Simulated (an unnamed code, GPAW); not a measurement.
## Polarisability and absorbance of two-dimensional Ga2SeS (model structure)

A sheet has no bulk dielectric constant, so the results for Ga2SeS (model structure) are given per area. The structure is a model built here, which may or may not match a known phase. The cell is first relaxed with the unnamed code.

Main program and level: GPAW 26.7.0; DFT, PBE, plane-wave PAW (GPAW data sets), scalar-relativistic, RPA, optical limit.

## Step 1: The starting structure

The cell holds 4 atoms: 1 Se, 2 Ga and 1 S. Its edges and angles: a = 3.669 Å, b = 3.669 Å, c = 33.025 Å, α = 90.0°, β = 90.0°, γ = 60.0°. The Se of the upper face replaced by S in a single layer of GaSe. Vacuum lies along c. The height across the vacuum is the one that the program set for its solve, not the one typed.

## Step 2: Relaxation

The structure was built or cut out here, so it is relaxed before any spectrum is computed.

This step: DFT, PBE, plane-wave PAW, default files, scalar-relativistic, relaxation (unnamed code).

Contents of input.yaml:

```yaml
crystal:
  lattice:
    - [3.6689089687, -2.9e-09, 0.0]
    - [1.8344544869, 3.1773683697, 0.0]
    - [0.0, 0.0, 20.74487116]
  atoms:
    - { symbol: Se, position: [0.6666666667, 0.6666666667, 0.38882735] }
    - { symbol: Ga, position: [0.0, 0.0, 0.44290587] }
    - { symbol: Ga, position: [0.0, 0.0, 0.5570461] }
    - { symbol: S, position: [0.6666666667, 0.6666666667, 0.61117265] }
  periodic: [true, true, false]
kpoints:
  mp_grid: { grid: [7, 7, 1] }
scf:
  occupations: { method: fermi_dirac, width: 0.05 }
hamiltonian:
  xc: pbe
output:
  forces: true
  stress: true
relax:
  f_tol: 0.02
  max_steps: 50
  cell: {}
```

Launch:

```bash
$ dft run input.yaml --threads 1 --pin off --max-ram 4096MiB --backend cpu --events-out ev --progress --plain --runs-dir out
```

Numbers of over 12 decimals in the logs are rounded to 6 here.

Output:

```text
Warning: crystal.periodic: the lattice vector that does not repeat stood 0.000° off the slab's normal, 20.745 Å along it as the deck builds it. The run solves the slab on a vector along the normal, 33.025 Å long, with every atom where it was (on the deck's vector they left 16.13 Å outside them, and the widest stretch free of ions among them is 2.37 Å). A fractional position that the run reports is one of the run's ce [...]
crystal.periodic: the lattice vector that does not repeat stood 0.000° off the slab's normal, 20.745 Å along it as the deck builds it. The run solves the slab on a vector along the normal, 33.025 Å long, with every atom where it was (on the deck's vector they left 16.13 Å outside them, and the widest stretch free of ions among them is 2.37 Å). A fractional position that the run reports is one of the run's cell, which [...]
Engine: dft, aarch64-unknown-linux-gnu
Pseudopotentials: kind: paw
Pseudopotential: Se, paw, valence charge 16, recommended cutoff 420 eV (normal), Se.paw
Pseudopotential: Ga, paw, valence charge 13, recommended cutoff 420 eV (normal), Ga.paw
Pseudopotential: S, paw, valence charge 6, recommended cutoff 420 eV (normal), S.paw
Functional definition: PBE
  parameter kappa = 0.804
  parameter beta = 0.066725
  exchange = pbe_x(kappa = kappa, mu = beta*pi^2/3)
  correlation = pbe_c(beta = beta)
Crystal: 4 atoms, lattice volume = 384.989 Å³
Basis set: ecut = 420 eV, 7491 PW (Γ), exchange–correlation on 50×50×450 points (8 copies of the dense FFT grid, shifted against one another)
Bands: 29, of which v1, the nominal top of the filled ones, is band 24 counted from 1 (23 counted from 0)
Symmetry: 6 space group operations
Space group: P3m1 (ITA 156), of the structure as read, at distance tolerance 7.3e-5 Å
k-points: 8 of 49 (time reversal used)
Non-local potential: Se, projectors of the file, l = 0: 2, l = 1: 2, l = 2: 3, l = 3: 1
Non-local potential: Ga, projectors of the file, l = 0: 2, l = 1: 2, l = 2: 3, l = 3: 1
Non-local potential: S, projectors of the file, l = 0: 2, l = 1: 2, l = 2: 2
PAW form: soft (Blöchl's): semilocal exchange-correlation on the pseudo side does not see the compensation charge
PAW one-centre angular grid: Se, 590 points (default); XC on 64 Gauss nodes
PAW one-centre angular grid: Ga, 590 points (default); XC on 64 Gauss nodes
PAW one-centre angular grid: S, 110 points (default); XC on 64 Gauss nodes
Initial density: superposition of atomic densities (neutral atoms: chi_scale 0, normalization atom), corrected by the library's trained network
Initial wavefunctions: pseudopotential atomic-orbital guess
Functional: x = pbe(κ = 0.804, μ = 0.219515), c = pbe(β = 0.066725)
SCF iter   1: F=—  HF=-13939.511968 eV  |F-HF|=—  |Δ(HF+E_count)|=         —  Δρ=9.59e-4  dr2=1.50e-2  ethr=1.77e-3  ⟨swp⟩=10.5  Hψ=1410  notcnv=0
preconditioner: auto → Resta (q_TF=auto, 1.928 Å⁻¹)  ε∞=1.7  [insulator: Δε(μ)=2.397 eV  Ē_g=14.340 eV  σ=0.050 eV  W_gap=1.00  n_scr=20 (ndim 8)  ℏωp=11.7 eV  f_vac=0.750  D(μ)=0.00/eV (n_scr^D=0)  ε∞_Penn≈1.7  vacuum switching on, ρ_ref=1.5e-2 e/Å³]
SCF iter   2: F=—  HF=-13939.514863 eV  |F-HF|=—  |Δ(HF+E_count)|=   2.90e-3  Δρ=8.81e-4  dr2=2.90e-2  ethr=3.12e-5  ⟨swp⟩=3.5  Hψ=558  notcnv=0  defer=5
SCF iter   3: F=—  HF=-13939.511655 eV  |F-HF|=—  |Δ(HF+E_count)|=   3.21e-3  Δρ=3.11e-4  dr2=1.14e-3  ethr=3.12e-5  ⟨swp⟩=2.6  Hψ=299  notcnv=0  defer=5
SCF iter   4: F=—  HF=-13939.511837 eV  |F-HF|=—  |Δ(HF+E_count)|=   1.81e-4  Δρ=1.27e-4  dr2=1.35e-4  ethr=2.37e-6  ⟨swp⟩=3.9  Hψ=433  notcnv=0  defer=5
SCF iter   5: F=—  HF=-13939.511855 eV  |F-HF|=—  |Δ(HF+E_count)|=   1.84e-5  Δρ=4.87e-5  dr2=1.37e-5  ethr=2.82e-7  ⟨swp⟩=2.6  Hψ=425  notcnv=0  defer=5
SCF iter   6: F=—  HF=-13939.511823 eV  |F-HF|=—  |Δ(HF+E_count)|=   3.21e-5  Δρ=1.40e-5  dr2=7.87e-7  ethr=2.86e-8  ⟨swp⟩=2.8  Hψ=385  notcnv=0  defer=5
SCF iter   7: F=-13939.511824 eV  HF=-13939.511824 eV  |F-HF|=3.16e-7  |Δ(HF+E_count)|=   1.31e-6  Δρ=5.71e-6  dr2=8.60e-8  ethr=2.08e-10  ⟨swp⟩=4.8  Hψ=1311  notcnv=0
SCF 1 converged in 7 iterations: F = -13939.511824 eV  dr2 = 8.60e-8
  greatest PAW one-centre occupation: 1.000 electrons in one spin orbital (limit 2), on the Se atom at site 0 (counted from 0), in its partial waves of l = 2
relax step   1: F+E_penalty+E_count = -13939.51182450 eV  Δ(F+E_penalty+E_count) = +0.000e0 eV  max|allowed force component| = 1.213e0 eV/Å  Δτ_max = 0.0000 Å  P = +2.269 N/m  Ω = 384.989 Å³  fix = [c, alpha, beta]  reactions: c +0.000 N/m  (7 SCF iters, dr2 threshold 1.00e-7 eV, accepted)
Crystal: 4 atoms, lattice volume = 391.889 Å³
Basis set: ecut = 420 eV, 7683 PW (Γ), exchange–correlation on 50×50×450 points (8 copies of the dense FFT grid, shifted against one another)
Initial density: handed on by an earlier stage of this run
Initial wavefunctions: those handed on with the density
iter 1 solved again at ethr=2.64e-4 eV; its pass at ethr=3.10e-3 eV (dr2=1.27e-1 eV) is discarded
SCF iter   1: F=—  HF=-13939.647502 eV  |F-HF|=—  |Δ(HF+E_count)|=         —  Δρ=2.98e-3  dr2=1.29e-1  ethr=2.64e-4  ⟨swp⟩=2.1  Hψ=1486  notcnv=0
preconditioner: auto → Resta (q_TF=auto, 1.923 Å⁻¹)  ε∞=1.7  [insulator: Δε(μ)=2.193 eV  Ē_g=14.207 eV  σ=0.050 eV  W_gap=1.00  n_scr=20 (ndim 8)  ℏωp=11.6 eV  f_vac=0.747  D(μ)=0.00/eV (n_scr^D=0)  ε∞_Penn≈1.7  vacuum switching on, ρ_ref=1.5e-2 e/Å³]
SCF iter   2: F=—  HF=-13939.666808 eV  |F-HF|=—  |Δ(HF+E_count)|=   1.93e-2  Δρ=3.17e-3  dr2=3.23e-1  ethr=2.64e-4  ⟨swp⟩=5.6  Hψ=464  notcnv=0  defer=1  recentre
SCF iter   3: F=—  HF=-13939.633372 eV  |F-HF|=—  |Δ(HF+E_count)|=   3.34e-2  Δρ=1.83e-3  dr2=1.84e-2  ethr=2.64e-4  ⟨swp⟩=4.8  Hψ=395  notcnv=0  defer=6
SCF iter   4: F=—  HF=-13939.630447 eV  |F-HF|=—  |Δ(HF+E_count)|=   2.93e-3  Δρ=2.97e-4  dr2=2.62e-4  ethr=3.84e-5  ⟨swp⟩=3.4  Hψ=400  notcnv=0  defer=6
SCF iter   5: F=—  HF=-13939.630585 eV  |F-HF|=—  |Δ(HF+E_count)|=   1.39e-4  Δρ=1.28e-4  dr2=6.94e-5  ethr=5.45e-7  ⟨swp⟩=3.0  Hψ=482  notcnv=0  defer=6
SCF iter   6: F=—  HF=-13939.630576 eV  |F-HF|=—  |Δ(HF+E_count)|=   9.21e-6  Δρ=3.93e-5  dr2=9.72e-6  ethr=1.45e-7  ⟨swp⟩=3.0  Hψ=528  notcnv=0  defer=6
SCF iter   7: F=—  HF=-13939.630576 eV  |F-HF|=—  |Δ(HF+E_count)|=   2.62e-7  Δρ=1.31e-5  dr2=1.39e-6  ethr=2.02e-8  ⟨swp⟩=2.1  Hψ=435  notcnv=0  defer=6
SCF iter   8: F=-13939.630576 eV  HF=-13939.630576 eV  |F-HF|=9.37e-8  |Δ(HF+E_count)|=   5.15e-8  Δρ=5.00e-6  dr2=7.93e-8  ethr=8.33e-10  ⟨swp⟩=6.4  Hψ=1115  notcnv=0
SCF 2 converged in 8 iterations: F = -13939.630576 eV  dr2 = 7.93e-8
relax step   2: F+E_penalty+E_count = -13939.63057593 eV  Δ(F+E_penalty+E_count) = -1.188e-1 eV  max|allowed force component| = 2.130e-1 eV/Å  Δτ_max = 0.0962 Å  P = +0.550 N/m  Ω = 391.889 Å³  energy of the carried Pulay correction = -3.182e-4 eV  fix = [c, alpha, beta]  reactions: c +0.000 N/m  (8 SCF iters, dr2 threshold 4.00e-7 eV, accepted)
Crystal: 4 atoms, lattice volume = 395.184 Å³
Basis set: ecut = 420 eV, 7755 PW (Γ), exchange–correlation on 50×50×450 points (8 copies of the dense FFT grid, shifted against one another)
iter 1 solved again at ethr=1.41e-6 eV; its pass at ethr=3.10e-3 eV (dr2=6.76e-4 eV) is discarded
SCF iter   1: F=—  HF=-13939.635000 eV  |F-HF|=—  |Δ(HF+E_count)|=         —  Δρ=4.90e-4  dr2=5.89e-4  ethr=1.41e-6  ⟨swp⟩=3.2  Hψ=1537  notcnv=0
preconditioner: auto → Resta (q_TF=auto, 1.920 Å⁻¹)  ε∞=1.7  [insulator: Δε(μ)=2.041 eV  Ē_g=14.183 eV  σ=0.050 eV  W_gap=1.00  n_scr=20 (ndim 8)  ℏωp=11.5 eV  f_vac=0.748  D(μ)=0.00/eV (n_scr^D=0)  ε∞_Penn≈1.7  vacuum switching on, ρ_ref=1.5e-2 e/Å³]
SCF iter   2: F=—  HF=-13939.634959 eV  |F-HF|=—  |Δ(HF+E_count)|=   4.08e-5  Δρ=2.61e-4  dr2=4.78e-4  ethr=1.23e-6  ⟨swp⟩=2.0  Hψ=267  notcnv=0
SCF iter   3: F=—  HF=-13939.634992 eV  |F-HF|=—  |Δ(HF+E_count)|=   3.34e-5  Δρ=1.73e-4  dr2=7.13e-4  ethr=9.95e-7  ⟨swp⟩=2.0  Hψ=284  notcnv=0
SCF iter   4: F=—  HF=-13939.634921 eV  |F-HF|=—  |Δ(HF+E_count)|=   7.18e-5  Δρ=3.61e-5  dr2=4.29e-6  ethr=9.95e-7  ⟨swp⟩=2.0  Hψ=252  notcnv=0
SCF iter   5: F=—  HF=-13939.634893 eV  |F-HF|=—  |Δ(HF+E_count)|=   2.74e-5  Δρ=1.56e-5  dr2=1.36e-6  ethr=8.95e-9  ⟨swp⟩=3.0  Hψ=434  notcnv=0
SCF iter   6: F=-13939.634893 eV  HF=-13939.634893 eV  |F-HF|=6.70e-8  |Δ(HF+E_count)|=   7.30e-8  Δρ=6.39e-6  dr2=1.37e-7  ethr=8.33e-10  ⟨swp⟩=4.9  Hψ=1196  notcnv=0
SCF 3 converged in 6 iterations: F = -13939.634893 eV  dr2 = 1.37e-7
relax step   3: F+E_penalty+E_count = -13939.63489341 eV  Δ(F+E_penalty+E_count) = -4.317e-3 eV  max|allowed force component| = 4.921e-2 eV/Å  Δτ_max = 0.0127 Å  P = +0.232 N/m  Ω = 395.184 Å³  energy of the carried Pulay correction = -4.682e-4 eV  fix = [c, alpha, beta]  reactions: c +0.000 N/m  (6 SCF iters, dr2 threshold 4.00e-7 eV, accepted)
[...]
relax step   4: F+E_penalty+E_count = -13939.63528344 eV  Δ(F+E_penalty+E_count) = -3.900e-4 eV  max|allowed force component| = 4.981e-3 eV/Å  Δτ_max = 0.0064 Å  P = +0.026 N/m  Ω = 396.249 Å³  energy of the carried Pulay correction = -5.164e-4 eV  fix = [c, alpha, beta]  reactions: c +0.000 N/m  (6 SCF iters, dr2 threshold 1.51e-7 eV, accepted)
Initial wavefunctions: pseudopotential atomic-orbital guess (no wavefunctions were taken with the density)
iter 1 solved again at ethr=9.72e-7 eV; its pass at ethr=3.10e-3 eV (dr2=4.67e-4 eV) is discarded
SCF iter   1: F=—  HF=-13939.623726 eV  |F-HF|=—  |Δ(HF+E_count)|=         —  Δρ=2.61e-4  dr2=7.51e-6  ethr=9.72e-7  ⟨swp⟩=4.4  Hψ=2117  notcnv=0
preconditioner: auto → Resta (q_TF=auto, 1.919 Å⁻¹)  ε∞=1.7  [insulator: Δε(μ)=2.020 eV  Ē_g=14.162 eV  σ=0.050 eV  W_gap=1.00  n_scr=20 (ndim 8)  ℏωp=11.5 eV  f_vac=0.747  D(μ)=0.00/eV (n_scr^D=0)  ε∞_Penn≈1.7  vacuum switching on, ρ_ref=1.5e-2 e/Å³]
SCF iter   2: F=—  HF=-13939.631563 eV  |F-HF|=—  |Δ(HF+E_count)|=   7.84e-3  Δρ=1.31e-4  dr2=3.73e-6  ethr=1.56e-8  ⟨swp⟩=3.6  Hψ=537  notcnv=0
SCF iter   3: F=—  HF=-13939.634673 eV  |F-HF|=—  |Δ(HF+E_count)|=   3.11e-3  Δρ=5.62e-5  dr2=3.97e-6  ethr=7.78e-9  ⟨swp⟩=3.8  Hψ=456  notcnv=0
SCF iter   4: F=—  HF=-13939.635577 eV  |F-HF|=—  |Δ(HF+E_count)|=   9.05e-4  Δρ=1.93e-5  dr2=1.82e-6  ethr=7.78e-9  ⟨swp⟩=2.2  Hψ=286  notcnv=0
SCF iter   5: F=—  HF=-13939.635728 eV  |F-HF|=—  |Δ(HF+E_count)|=   1.51e-4  Δρ=7.60e-6  dr2=4.42e-8  ethr=3.80e-9  ⟨swp⟩=2.2  Hψ=269  notcnv=0
SCF iter   6: F=—  HF=-13939.635774 eV  |F-HF|=—  |Δ(HF+E_count)|=   4.57e-5  Δρ=2.10e-6  dr2=5.10e-9  ethr=9.21e-11  ⟨swp⟩=3.6  Hψ=482  notcnv=0
SCF iter   7: F=—  HF=-13939.635780 eV  |F-HF|=—  |Δ(HF+E_count)|=   6.16e-6  Δρ=5.44e-7  dr2=8.43e-10  ethr=1.06e-11  ⟨swp⟩=2.6  Hψ=429  notcnv=0
SCF iter   8: F=—  HF=-13939.635781 eV  |F-HF|=—  |Δ(HF+E_count)|=   8.64e-7  Δρ=1.39e-7  dr2=9.04e-11  ethr=1.76e-12  ⟨swp⟩=3.2  Hψ=521  notcnv=0
SCF iter   9: F=-13939.635781 eV  HF=-13939.635781 eV  |F-HF|=3.74e-9  |Δ(HF+E_count)|=   2.05e-9  Δρ=3.45e-8  dr2=5.33e-12  ethr=1.00e-12  ⟨swp⟩=8.1  Hψ=1392  notcnv=0
SCF 5 converged in 9 iterations: F = -13939.635781 eV  dr2 = 5.33e-12
relax step   5: F+E_penalty+E_count = -13939.63578115 eV  Δ(F+E_penalty+E_count) = -4.977e-4 eV  max|allowed force component| = 4.877e-3 eV/Å  Δτ_max = 0.0000 Å  P = +0.024 N/m  Ω = 396.249 Å³  fix = [c, alpha, beta]  reactions: c +0.000 N/m  stress off target by 2.43e-2 N/m on what of the cell is left free  SCF on the basis re-selected at this cell (its energy is not comparable with the rows above)  (9 SCF iters)
basis re-selected at this cell: Δ(F+E_penalty+E_count) = -4.977e-4 eV, ΔP = -0.002 N/m vs the last step (what re-selecting the basis moved, of the pressure what is left beyond the Pulay correction that the steps carried, after the strain that the cell walked since its last selection, with what the two solves' SCF thresholds leave and, on support functions, any second-order correction that the steps lacked; it is no m [...]
SCF converged after 9 iterations
Free energy (F): -13939.635781 eV
Harris-Foulkes:  -13939.635781 eV  (|F-HF|=3.74e-9)
Internal energy: -13939.635781 eV  (E = F + TS)
E sigma→0 (E₀):  -13939.635781 eV
Fermi energy:    -4.954884 eV
--- Per-component energies (eV) ---
  E_band       = -1128.121827
  E_kinetic    = 454.369281
  E_local      = -113543.560562  (includes V_loc(G=0)·N_el)
  E_nonlocal   = 282.664162
  E_hartree    = 56293.750518
  E_xc         = -338.168126
  E_vxc        = -299.718430  (∫ρ·V_xc dr)
  E_paw        = -6489.784001  (= ΣΔE_a)
  E_vpaw       = -609.376378  (= ΣTr[D̂ρ^β])
  E_aug_tail   = -0.000794  (compensation charges beyond the density's cutoff)
  E_ewald      = 49401.093741
  E_smearing   = -0.000000  (= −TS)
  E_closure    = 0.000000  (closes the sum)
  Σ components = -13939.635781   (vs F -13939.635781, Δ=0.00e0)
--- Forces (eV/Å), atoms counted from 1 ---
  atom   1  Se     0.00000000    -0.00000000     0.00191130
  atom   2  Ga     0.00000000     0.00000000     0.00487719
  atom   3  Ga    -0.00000000     0.00000000    -0.00289248
  atom   4  S      0.00000000    -0.00000000    -0.00389562
  max |Σ_I F_I| component: 3.99e-7 eV/Å
--- 2D stress c σ (N/m, compression-positive) ---
        0.024282       0.000000      -0.000000
        0.000000       0.024282      -0.000000
       -0.000000      -0.000000       0.000000
  P = ½ c Tr σ = 0.0243 N/m
--- Relaxed structure (4 steps of the walk, 4 accepted, 1 SCFs on fresh bases) ---
  F+E_penalty+E_count = -13939.63578115 eV   max|allowed force component| = 4.877e-3 eV/Å   (the final SCF, on the basis selected at the relaxed cell)
  cell:  # Å, volume = 396.2487 Å³
    - [3.722176, -2.9646697417205273e-9, 0]
    - [1.861088, 3.223499, 0]
    - [0, 0, 33.025049]
  atoms:
    - { symbol: Se, position: [0.666667, 0.666667, 0.241251] }
    - { symbol: Ga, position: [-3.238150488705452e-17, -8.326672684688674e-17, 0.277967] }
    - { symbol: Ga, position: [-3.238150488705452e-17, -8.326672684688674e-17, 0.352774] }
    - { symbol: S, position: [0.666667, 0.666667, 0.384289] }
```

Wall time 33 s (1 thread of Arm Neoverse V2, shared host); peak memory 0.5 GiB.

With the open boundary the program solves in a cell lengthened to 33.0 Å along the normal; volumes below are of that cell.

The steps of the relaxation:

| step | energy less that of the first step (eV) | largest force component (eV/Å) | volume (Å³) |
| --- | --- | --- | --- |
| 1 | 0.0000 | 1.2130 | 384.99 |
| 2 | -0.1188 | 0.2130 | 391.89 |
| 3 | -0.1231 | 0.0492 | 395.18 |
| 4 | -0.1235 | 0.0050 | 396.25 |
| 5* | -0.1240 | 0.0049 | 396.25 |

Relaxation steps marked * repeat the geometry before them on a plane-wave basis chosen anew for their cell, so energy and pressure can jump there.

The run keeps the 6 symmetry operations that it works with, so distortions that break them were not tested.

| cell as run | before | after | change |
| --- | --- | --- | --- |
| a (Å) | 3.669 | 3.722 | +1.5 % |
| b (Å) | 3.669 | 3.722 | +1.5 % |

The atoms that moved most (Å, along periodic axes as changes of fractional coordinates times the final cell, across vacuum about the mean position):

| atom | dx | dy | dz | length |
| --- | --- | --- | --- | --- |
| Se1 | 0.000 | 0.000 | -0.099 | 0.099 |
| Ga3 | 0.000 | 0.000 | 0.095 | 0.095 |
| S4 | 0.000 | 0.000 | 0.012 | 0.012 |
| Ga2 | 0.000 | 0.000 | -0.008 | 0.008 |

The relaxed structure:

```xyz
4
Lattice="3.7222 0.0000 0.0000 1.8611 3.2235 0.0000 0.0000 0.0000 33.0250" Properties=species:S:1:pos:R:3
Se    3.7222    2.1490    7.9673
Ga    0.0000    0.0000    9.1799
Ga    0.0000    0.0000   11.6504
S     3.7222    2.1490   12.6912
```

The relaxation ends with a largest force component of 0.0049 eV/Å.

[end of part 1 of 2]

[Machine, clock and banner lines and Python warnings are left out of the logs.]

[Logs are printed without paths, hosts, clocks, repeated set-up lines and the standing remarks that a program may print on its own settings, such as how far it seeks lower states.]

[Hosts, paths, dates, database ids (printed as entryN), source tags and the programs' standing remarks are cut or masked in the printed files.]
